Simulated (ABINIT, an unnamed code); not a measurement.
# SrAlSiH (P3m1): the screening step of ABINIT by different routes

Aim: time the screening step for SrAlSiH (P3m1) over ranks and options.

Program: ABINIT 10.8.3. Level of theory: LDA and many-body steps on it, plane waves. Results are calculated unless marked as measured.

**1. The structure**

Symmetry: P3m1, No. 156, trigonal system. The conventional cell has a = 4.229 Å, b = 4.229 Å, c = 4.965 Å, α = 90.00°, β = 90.00°, γ = 120.00°. Nearest to Sr lie 3 H at 2.50 Å and 3 Si at 3.29 Å. Nearest to Al lie 1 H at 1.75 Å and 3 Si at 2.49 Å. Nearest to Si lie 3 Al at 2.49 Å and 3 Sr at 3.29 Å and 3 H at 3.30 Å. H has 1 Al at 1.75 Å and 3 Sr at 2.50 Å nearest. Farther neighbours are not listed.

The cell and positions are those that the Materials Project relaxed with its own functionals (PBE, PBE+U or r2SCAN), kept fixed.

**2. Base**

This step: ABINIT 10.8.3; RPA screening on LDA, plane waves, norm-conserving pseudopotentials.

The RPA dielectric matrix is built and inverted for each q.

run.abi

```
acell 3*1.0 Angstrom
rprim 
  4.229390707967 0.000000000008 0.000000000000
  -2.114695353990 3.662759795625 0.000000000000
  0.000000000000 0.000000000000 4.964784000000
ntypat 4
znucl 38 13 14 1
natom 4
typat 1 2 3 4
xred 
  0.000000000000 0.000000000000 0.000185000000
  0.666666666667 0.333333333333 0.460426000000
  0.333333333333 0.666666666667 0.554735000000
  0.666666666667 0.333333333333 0.107654000000
pp_dirpath "pseudos"
pseudos "Sr.upf, Al.upf, Si.upf, H.upf"
ecut 31
ngkpt 3 3 2
nshiftk 1
shiftk 0 0 0
kptopt 1
chksymbreak 0
istwfk *1
occopt 1
irdwfk 1
optdriver 3
nband 115
ecuteps 5.6
inclvkb 2
awtr 1
symchi 1
indata_prefix "in"
outdata_prefix "out"
tmpdata_prefix "tmp"
```

On the command line:

```console
$ OMP_NUM_THREADS=1 mpirun -n 56 abinit run.abi > log
```

What it wrote:

```text
.Version 10.8.3 of ABINIT. v10.8.2 released Aug 2026.

 Symmetries : space group P3 m 1 (#156); Bravais hP (primitive hexag.)
[... echo of the input left out ...]
== DATASET  1 ==================================================================
-   mpi_nproc: 56, omp_nthreads: 1 (-1 if OMP is not activated)

--- !DatasetInfo
iteration_state: {dtset: 1, }
dimensions: {natom: 4, nkpt: 6, mband: 115, nsppol: 1, nspinor: 1, nspden: 1, mpw: 4308, }
cutoff_energies: {ecut:  31.0, pawecutdg:  -1.0, }
electrons: {nelect:   1.80000000E+01, charge:   0.00000000E+00, occopt:   1.00000000E+00, tsmear:   1.00000000E-02, }

 SCREENING: Calculation of the susceptibility and dielectric matrices

 Based on a program developped by R.W. Godby, V. Olevano, G. Onida, and L. Reining.
 Incorporated in ABINIT by V. Olevano, G.-M. Rignanese, and M. Torrent.
.Using double precision arithmetic ; gwpc =  8

[... cell and pseudopotentials left out ...]
--------------------------------------------------------------------------------

 ==== K-mesh for the wavefunctions ====
 Number of points in the irreducible wedge :     6
[... list of points left out ...]
 Together with  6 symmetry operations and time-reversal symmetry
 yields    18 points in the full Brillouin Zone.

 ==== Q-mesh for the screening function ====
 Number of points in the irreducible wedge :     6
[... list of points left out ...]
 Together with  6 symmetry operations and time-reversal symmetry
 yields    18 points in the full Brillouin Zone.

 setmesh: FFT mesh size selected  =    25x   25x   36
          total number of points  =        22500

 vcoul_init : cutoff-mode = AUXILIARY_FUNCTION
 q-points for optical limit:   1
     1)      0.000010    0.000020    0.000030

- screening: taking advantage of time-reversal symmetry
- Maximum band index for partially occupied states nbvw = 9
- Remaining bands to be divided among processors   nbcw = 106
- Number of bands treated by each node ~1

 Number of electrons calculated from density =   18.0000; Expected =   18.0000
 average of density, n =  0.034681
 r_s =    1.9023
 omega_plasma =   17.9639 [eV]

 calculating chi0 at frequencies [eV] :
  1    0.000000E+00    0.000000E+00
  2    0.000000E+00    1.796388E+01

--------------------------------------------------------------------------------
  q-point number  1        q = ( 0.000000, 0.000000, 0.000000) [r.l.u.]
--------------------------------------------------------------------------------
[... chi0 elements left out ...]
 For q-point:  0.000010 0.000020 0.000030
  dielectric constant =  21.3748
  dielectric constant without local fields =  24.1737

  Average fulfillment of the sum rule on Im[epsilon] for q-point    1 :     83.75  [%]
[... wings left out ...]
  q-point number  2        q = ( 0.333333, 0.000000, 0.000000) [r.l.u.]
--------------------------------------------------------------------------------
[... chi0 elements left out ...]
  Average fulfillment of the sum rule on Im[epsilon] for q-point    2 :     88.39  [%]

 [... 4 further q-points ...]
```

It took 10 s on 56 MPI ranks of Arm Neoverse N1, host not shared; peak memory 6.6 GiB.

Numbers from this step:

| Property | Result |
| --- | --- |
| ε∞ with local fields, on this mesh, along the program's q direction | 21.37 |
| the same without local fields | 24.17 |
| plasma frequency | 17.96 eV |
| plane waves in the screening matrix | 339 |

Local fields lower ε∞ by 12 %. On a Γ-centred mesh this coarse the value itself is usually too large, while a short band sum pulls it down.

**3. Ranks (16 × 1)**

run.abi is that of step 2.

On the command line:

```console
$ OMP_NUM_THREADS=1 mpirun -n 16 abinit run.abi > log
```

What it wrote:

```text
.Version 10.8.3 of ABINIT. v10.8.2 released Aug 2026.

 Symmetries : space group P3 m 1 (#156); Bravais hP (primitive hexag.)
[... echo of the input left out ...]
== DATASET  1 ==================================================================
-   mpi_nproc: 16, omp_nthreads: 1 (-1 if OMP is not activated)

--- !DatasetInfo
iteration_state: {dtset: 1, }
dimensions: {natom: 4, nkpt: 6, mband: 115, nsppol: 1, nspinor: 1, nspden: 1, mpw: 4308, }
cutoff_energies: {ecut:  31.0, pawecutdg:  -1.0, }
[...]
--------------------------------------------------------------------------------
[... chi0 elements left out ...]
 For q-point:  0.000010 0.000020 0.000030
  dielectric constant =  21.3748
  dielectric constant without local fields =  24.1737

  Average fulfillment of the sum rule on Im[epsilon] for q-point    1 :     83.75  [%]
[... wings left out ...]
  q-point number  2        q = ( 0.333333, 0.000000, 0.000000) [r.l.u.]
--------------------------------------------------------------------------------
[... chi0 elements left out ...]
  Average fulfillment of the sum rule on Im[epsilon] for q-point    2 :     88.39  [%]

 [... 4 further q-points ...]
```

Elapsed: 11 s, on 16 MPI ranks; peak memory 2 GiB.

This step gave:

* ε∞ with local fields, on this mesh, along the program's q direction: 21.37
* the same without local fields: 24.17
* plasma frequency: 17.96 eV
* plane waves in the screening matrix: 339

**4. Ranks (8 × 1)**

run.abi is that of step 3.

On the command line:

```console
$ OMP_NUM_THREADS=1 mpirun -n 8 abinit run.abi > log
```

What it wrote:

```text
.Version 10.8.3 of ABINIT. v10.8.2 released Aug 2026.

 Symmetries : space group P3 m 1 (#156); Bravais hP (primitive hexag.)
[... echo of the input left out ...]
== DATASET  1 ==================================================================
-   mpi_nproc: 8, omp_nthreads: 1 (-1 if OMP is not activated)

--- !DatasetInfo
iteration_state: {dtset: 1, }
dimensions: {natom: 4, nkpt: 6, mband: 115, nsppol: 1, nspinor: 1, nspden: 1, mpw: 4308, }
cutoff_energies: {ecut:  31.0, pawecutdg:  -1.0, }
[...]
--------------------------------------------------------------------------------
[... chi0 elements left out ...]
 For q-point:  0.000010 0.000020 0.000030
  dielectric constant =  21.3748
  dielectric constant without local fields =  24.1737

  Average fulfillment of the sum rule on Im[epsilon] for q-point    1 :     83.75  [%]
[... wings left out ...]
  q-point number  2        q = ( 0.333333, 0.000000, 0.000000) [r.l.u.]
--------------------------------------------------------------------------------
[... chi0 elements left out ...]
  Average fulfillment of the sum rule on Im[epsilon] for q-point    2 :     88.39  [%]

 [... 4 further q-points ...]
```

It took 16 s on 8 MPI ranks; peak memory 1.1 GiB.

This step gave:

- ε∞ with local fields, on this mesh, along the program's q direction: 21.37
- the same without local fields: 24.17
- plasma frequency: 17.96 eV
- plane waves in the screening matrix: 339

**5. Ranks (4 × 1)**

run.abi is that of step 4.

On the command line:

```console
$ OMP_NUM_THREADS=1 mpirun -n 4 abinit run.abi > log
```

What it wrote:

```text
.Version 10.8.3 of ABINIT. v10.8.2 released Aug 2026.

 Symmetries : space group P3 m 1 (#156); Bravais hP (primitive hexag.)
[... echo of the input left out ...]
== DATASET  1 ==================================================================
-   mpi_nproc: 4, omp_nthreads: 1 (-1 if OMP is not activated)

--- !DatasetInfo
iteration_state: {dtset: 1, }
dimensions: {natom: 4, nkpt: 6, mband: 115, nsppol: 1, nspinor: 1, nspden: 1, mpw: 4308, }
cutoff_energies: {ecut:  31.0, pawecutdg:  -1.0, }
[...]
--------------------------------------------------------------------------------
[... chi0 elements left out ...]
 For q-point:  0.000010 0.000020 0.000030
  dielectric constant =  21.3748
  dielectric constant without local fields =  24.1737

  Average fulfillment of the sum rule on Im[epsilon] for q-point    1 :     83.75  [%]
[... wings left out ...]
  q-point number  2        q = ( 0.333333, 0.000000, 0.000000) [r.l.u.]
--------------------------------------------------------------------------------
[... chi0 elements left out ...]
  Average fulfillment of the sum rule on Im[epsilon] for q-point    2 :     88.39  [%]

 [... 4 further q-points ...]
```

The job ended after 26 s (4 MPI ranks; peak memory 0.69 GiB; 1.7 min of CPU time).

This step gave:

```yaml
eps_infinity_with_local_fields_on_this_mesh_along_the_program_s_q_direction: 21.37
the_same_without_local_fields: 24.17
plasma_frequency: 17.96 eV
plane_waves_in_the_screening_matrix: 339
```

**6. Ranks (2 × 1)**

run.abi is that of step 5.

On the command line:

```console
$ OMP_NUM_THREADS=1 mpirun -n 2 abinit run.abi > log
```

What it wrote:

```text
.Version 10.8.3 of ABINIT. v10.8.2 released Aug 2026.

 Symmetries : space group P3 m 1 (#156); Bravais hP (primitive hexag.)
[... echo of the input left out ...]
== DATASET  1 ==================================================================
-   mpi_nproc: 2, omp_nthreads: 1 (-1 if OMP is not activated)

--- !DatasetInfo
iteration_state: {dtset: 1, }
dimensions: {natom: 4, nkpt: 6, mband: 115, nsppol: 1, nspinor: 1, nspden: 1, mpw: 4308, }
cutoff_energies: {ecut:  31.0, pawecutdg:  -1.0, }
[...]
--------------------------------------------------------------------------------
[... chi0 elements left out ...]
 For q-point:  0.000010 0.000020 0.000030
  dielectric constant =  21.3748
  dielectric constant without local fields =  24.1737

  Average fulfillment of the sum rule on Im[epsilon] for q-point    1 :     83.75  [%]
[... wings left out ...]
  q-point number  2        q = ( 0.333333, 0.000000, 0.000000) [r.l.u.]
--------------------------------------------------------------------------------
[... chi0 elements left out ...]
  Average fulfillment of the sum rule on Im[epsilon] for q-point    2 :     88.39  [%]

 [... 4 further q-points ...]
```

Run time: 45 s. Hardware: 2 MPI ranks; peak memory 0.49 GiB; 90 s of CPU time.

Numbers from this step:

* ε∞ with local fields, on this mesh, along the program's q direction: 21.37
* the same without local fields: 24.17
* plasma frequency: 17.96 eV
* plane waves in the screening matrix: 339

**7. Ranks (1 × 1)**

run.abi is that of step 6.

On the command line:

```console
$ OMP_NUM_THREADS=1 abinit run.abi > log
```

What it wrote:

```text
.Version 10.8.3 of ABINIT. v10.8.2 released Aug 2026.

 Symmetries : space group P3 m 1 (#156); Bravais hP (primitive hexag.)
[... echo of the input left out ...]
== DATASET  1 ==================================================================
-   mpi_nproc: 1, omp_nthreads: 1 (-1 if OMP is not activated)

--- !DatasetInfo
iteration_state: {dtset: 1, }
dimensions: {natom: 4, nkpt: 6, mband: 115, nsppol: 1, nspinor: 1, nspden: 1, mpw: 4308, }
cutoff_energies: {ecut:  31.0, pawecutdg:  -1.0, }
[...]
--------------------------------------------------------------------------------
[... chi0 elements left out ...]
 For q-point:  0.000010 0.000020 0.000030
  dielectric constant =  21.3748
  dielectric constant without local fields =  24.1737

  Average fulfillment of the sum rule on Im[epsilon] for q-point    1 :     83.75  [%]
[... wings left out ...]
  q-point number  2        q = ( 0.333333, 0.000000, 0.000000) [r.l.u.]
--------------------------------------------------------------------------------
[... chi0 elements left out ...]
  Average fulfillment of the sum rule on Im[epsilon] for q-point    2 :     88.39  [%]

 [... 4 further q-points ...]
```

The job ended after 85 s (1 MPI rank; peak memory 0.37 GiB).

This step gave:

| Property | Result |
| --- | --- |
| ε∞ with local fields, on this mesh, along the program's q direction | 21.37 |
| the same without local fields | 24.17 |
| plasma frequency | 17.96 eV |
| plane waves in the screening matrix | 339 |

**8. Threads in place of ranks (14 × 4)**

run.abi is that of step 7.

On the command line:

```console
$ OMP_NUM_THREADS=4 mpirun -n 14 abinit run.abi > log
```

What it wrote:

```text
.Version 10.8.3 of ABINIT. v10.8.2 released Aug 2026.

 Symmetries : space group P3 m 1 (#156); Bravais hP (primitive hexag.)
[... echo of the input left out ...]
== DATASET  1 ==================================================================
-   mpi_nproc: 14, omp_nthreads: 4 (-1 if OMP is not activated)

--- !DatasetInfo
iteration_state: {dtset: 1, }
dimensions: {natom: 4, nkpt: 6, mband: 115, nsppol: 1, nspinor: 1, nspden: 1, mpw: 4308, }
cutoff_energies: {ecut:  31.0, pawecutdg:  -1.0, }
[...]
--------------------------------------------------------------------------------
[... chi0 elements left out ...]
 For q-point:  0.000010 0.000020 0.000030
  dielectric constant =  21.3748
  dielectric constant without local fields =  24.1737

  Average fulfillment of the sum rule on Im[epsilon] for q-point    1 :     83.75  [%]
[... wings left out ...]
  q-point number  2        q = ( 0.333333, 0.000000, 0.000000) [r.l.u.]
--------------------------------------------------------------------------------
[... chi0 elements left out ...]
  Average fulfillment of the sum rule on Im[epsilon] for q-point    2 :     88.39  [%]

 [... 4 further q-points ...]
```

Run time: 12 s. Hardware: 14 MPI ranks; peak memory 1.8 GiB.

This step gave:

| Quantity | Value |
| --- | --- |
| ε∞ with local fields, on this mesh, along the program's q direction | 21.37 |
| the same without local fields | 24.17 |
| plasma frequency | 17.96 eV |
| plane waves in the screening matrix | 339 |

**9. No symmetry**

run.abi, as its differences from that of step 8:

```diff
@@ -30,3 +30,3 @@
 awtr 1
-symchi 1
+symchi 0
 indata_prefix "in"
```

On the command line:

```console
$ OMP_NUM_THREADS=1 mpirun -n 56 abinit run.abi > log
```

What it wrote:

```text
.Version 10.8.3 of ABINIT. v10.8.2 released Aug 2026.

 Symmetries : space group P3 m 1 (#156); Bravais hP (primitive hexag.)
[... echo of the input left out ...]
== DATASET  1 ==================================================================
-   mpi_nproc: 56, omp_nthreads: 1 (-1 if OMP is not activated)

--- !DatasetInfo
iteration_state: {dtset: 1, }
dimensions: {natom: 4, nkpt: 6, mband: 115, nsppol: 1, nspinor: 1, nspden: 1, mpw: 4308, }
cutoff_energies: {ecut:  31.0, pawecutdg:  -1.0, }
[...]
--------------------------------------------------------------------------------
[... chi0 elements left out ...]
 For q-point:  0.000010 0.000020 0.000030
  dielectric constant =  21.3748
  dielectric constant without local fields =  24.1737

  Average fulfillment of the sum rule on Im[epsilon] for q-point    1 :     83.75  [%]
[... wings left out ...]
  q-point number  2        q = ( 0.333333, 0.000000, 0.000000) [r.l.u.]
--------------------------------------------------------------------------------
[... chi0 elements left out ...]
  Average fulfillment of the sum rule on Im[epsilon] for q-point    2 :     88.39  [%]

 [... 4 further q-points ...]
```

Wall time 13 s (56 MPI ranks); peak memory 7.7 GiB; 12 min of CPU time.

This step gave:

```yaml
eps_infinity_with_local_fields_on_this_mesh_along_the_program_s_q_direction: 21.37
the_same_without_local_fields: 24.17
plasma_frequency: 17.96 eV
plane_waves_in_the_screening_matrix: 339
```

**10. No time reversal**

run.abi, as its differences from that of step 9:

```diff
@@ -29,4 +29,4 @@
 inclvkb 2
-awtr 1
-symchi 0
+awtr 0
+symchi 1
 indata_prefix "in"
```

What it wrote:

```text
.Version 10.8.3 of ABINIT. v10.8.2 released Aug 2026.

 Symmetries : space group P3 m 1 (#156); Bravais hP (primitive hexag.)
[... echo of the input left out ...]
== DATASET  1 ==================================================================
-   mpi_nproc: 56, omp_nthreads: 1 (-1 if OMP is not activated)

--- !DatasetInfo
iteration_state: {dtset: 1, }
dimensions: {natom: 4, nkpt: 6, mband: 115, nsppol: 1, nspinor: 1, nspden: 1, mpw: 4308, }
cutoff_energies: {ecut:  31.0, pawecutdg:  -1.0, }
[...]
--------------------------------------------------------------------------------
[... chi0 elements left out ...]
 For q-point:  0.000010 0.000020 0.000030
  dielectric constant =  21.3748
  dielectric constant without local fields =  24.1737

  Average fulfillment of the sum rule on Im[epsilon] for q-point    1 :     83.75  [%]
[... wings left out ...]
  q-point number  2        q = ( 0.333333, 0.000000, 0.000000) [r.l.u.]
--------------------------------------------------------------------------------
[... chi0 elements left out ...]
  Average fulfillment of the sum rule on Im[epsilon] for q-point    2 :     88.39  [%]

 [... 4 further q-points ...]
```

The job ended after 10 s (56 MPI ranks; peak memory 6.6 GiB; 9.2 min of CPU time).

Numbers from this step:

| Item | Value |
| --- | --- |
| ε∞ with local fields, on this mesh, along the program's q direction | 21.37 |
| the same without local fields | 24.17 |
| plasma frequency | 17.96 eV |
| plane waves in the screening matrix | 339 |

**11. Work shared over k-points**

run.abi, as its differences from that of step 10:

```diff
@@ -29,4 +29,5 @@
 inclvkb 2
-awtr 0
+awtr 1
 symchi 1
+gwpara 1
 indata_prefix "in"
```

What it wrote:

```text
.Version 10.8.3 of ABINIT. v10.8.2 released Aug 2026.

 Symmetries : space group P3 m 1 (#156); Bravais hP (primitive hexag.)
[... echo of the input left out ...]
== DATASET  1 ==================================================================
-   mpi_nproc: 56, omp_nthreads: 1 (-1 if OMP is not activated)

--- !DatasetInfo
iteration_state: {dtset: 1, }
dimensions: {natom: 4, nkpt: 6, mband: 115, nsppol: 1, nspinor: 1, nspden: 1, mpw: 4308, }
cutoff_energies: {ecut:  31.0, pawecutdg:  -1.0, }
[...]
--------------------------------------------------------------------------------
[... chi0 elements left out ...]
 For q-point:  0.000010 0.000020 0.000030
  dielectric constant =  21.3748
  dielectric constant without local fields =  24.1737

  Average fulfillment of the sum rule on Im[epsilon] for q-point    1 :     83.75  [%]
[... wings left out ...]
  q-point number  2        q = ( 0.333333, 0.000000, 0.000000) [r.l.u.]
--------------------------------------------------------------------------------
[... chi0 elements left out ...]
  Average fulfillment of the sum rule on Im[epsilon] for q-point    2 :     88.39  [%]

 [... 4 further q-points ...]
```

It took 11 s on 56 MPI ranks; peak memory 12 GiB.

This step gave:

```yaml
eps_infinity_with_local_fields_on_this_mesh_along_the_program_s_q_direction: 21.37
the_same_without_local_fields: 24.17
plasma_frequency: 17.96 eV
plane_waves_in_the_screening_matrix: 339
```

**12. Low-memory mode**

run.abi, as its differences from that of step 11:

```diff
@@ -31,3 +31,3 @@
 symchi 1
-gwpara 1
+gwmem 00
 indata_prefix "in"
```

What it wrote:

```text
.Version 10.8.3 of ABINIT. v10.8.2 released Aug 2026.

 Symmetries : space group P3 m 1 (#156); Bravais hP (primitive hexag.)
[... echo of the input left out ...]
== DATASET  1 ==================================================================
-   mpi_nproc: 56, omp_nthreads: 1 (-1 if OMP is not activated)

--- !DatasetInfo
iteration_state: {dtset: 1, }
dimensions: {natom: 4, nkpt: 6, mband: 115, nsppol: 1, nspinor: 1, nspden: 1, mpw: 4308, }
cutoff_energies: {ecut:  31.0, pawecutdg:  -1.0, }
[...]
--------------------------------------------------------------------------------
[... chi0 elements left out ...]
 For q-point:  0.000010 0.000020 0.000030
  dielectric constant =  21.3748
  dielectric constant without local fields =  24.1737

  Average fulfillment of the sum rule on Im[epsilon] for q-point    1 :     83.75  [%]
[... wings left out ...]
  q-point number  2        q = ( 0.333333, 0.000000, 0.000000) [r.l.u.]
--------------------------------------------------------------------------------
[... chi0 elements left out ...]
  Average fulfillment of the sum rule on Im[epsilon] for q-point    2 :     88.39  [%]

 [... 4 further q-points ...]
```

Wall time 10 s (56 MPI ranks); peak memory 4.9 GiB.

Numbers from this step:

| Quantity | Value |
| --- | --- |
| ε∞ with local fields, on this mesh, along the program's q direction | 21.37 |
| the same without local fields | 24.17 |
| plasma frequency | 17.96 eV |
| plane waves in the screening matrix | 339 |

(Part 1 of 2 ends here.)

[Paths, hosts, dates, memory and timing lines, banners, echoed tables and standing remarks are left out of the program output.]

[Logs are printed without paths, hosts, clocks, repeated set-up lines and the standing remarks that a program may print on its own settings, such as how far it seeks lower states.]

[Runs of the session that timed out or met a known fault of the program may be left out.]

[Hosts, paths, dates, database ids (printed as entryN), source tags and the programs' standing remarks are cut or masked in the printed files.]

[G0W0 gaps are taken among the corrected bands and points alone; a level outside them can change the order at an edge.]

[Where the unnamed code stands beside ABINIT at settings called matched, ABINIT's density can come from a denser mesh and the files from another edition; pairs whose starting gaps differed by over 0.03 eV were left out, so agreement reads better than it is.]
